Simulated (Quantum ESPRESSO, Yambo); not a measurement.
RbBr (Fm-3m), treated twice.

The database entry behind the starting cell differs from later determinations by our own check (about 0.5 % short), so it need not match the best structure at ambient conditions.

```xyz
2
Lattice="0.0000 3.4270 3.4270 3.4270 0.0000 3.4270 3.4270 3.4270 0.0000" Properties=species:S:1:pos:R:3 pbc="T T T"
Rb    0.0000    0.0000    0.0000
Br    3.4270    3.4270    3.4270
```

The cell and positions come from the Crystallography Open Database and are kept as given unless a step says otherwise.

The first (Yambo, G0W0 on PBE, norm-conserving files, 4×4×4 mesh, 149 bands, screening to 156.5 eV, Godby-Needs plasmon pole) moved the gap on the mesh from 4.36 eV to 7.53 eV.

What gap does the second give (Yambo, G0W0 on PBE with spin-orbit coupling, norm-conserving files, 4×4×4 mesh, 122 bands, screening to 95.2 eV, Godby-Needs plasmon pole)?

7.19 eV, that is −0.34 eV from the first. Spin-orbit coupling splits the edge states.

In the G0W0 run levels were corrected at 1 k point alone, so a gap called «on the mesh» is the least over those, and an edge elsewhere would be missed.

Wall times in the study that this comes from, which may hold more runs than are used here (RbBr, 2 atoms, cutoff 76 Ry), on shared hosts:

| program | run | level | k-mesh | bands | hardware | wall time |
| --- | --- | --- | --- | --- | --- | --- |
| Quantum ESPRESSO's pw.x | SCF | PBE | 6×6×6 | – | 4 MPI ranks of Arm Neoverse V1 | 13 s |
| Quantum ESPRESSO's pw.x | states at fixed density | PBE | 4×4×4 | 149 | 4 MPI ranks of Arm Neoverse V1 | 19 s |
| Quantum ESPRESSO's pw.x | SCF | PBE, spin-orbit | 6×6×6 | – | 4 MPI ranks of Arm Neoverse V1 | 51 s |
| Quantum ESPRESSO's pw.x | states at fixed density | PBE, spin-orbit | 4×4×4 | 298 | 4 MPI ranks of Arm Neoverse V1 | 1.8 min |

Each time is that of one step. Some steps read the files of earlier runs, which need not all be listed here.

[Paths, hosts, dates, memory and timing lines, banners, echoed tables and standing remarks are left out of the program output.]

[Logs are printed without paths, hosts, clocks, repeated set-up lines and the standing remarks that a program may print on its own settings, such as how far it seeks lower states.]

[Runs of the session that timed out or met a known fault of the program may be left out.]

[Hosts, paths, dates, database ids (printed as entryN), source tags and the programs' standing remarks are cut or masked in the printed files.]

[This study's Quantum ESPRESSO runs used version 7.5.]
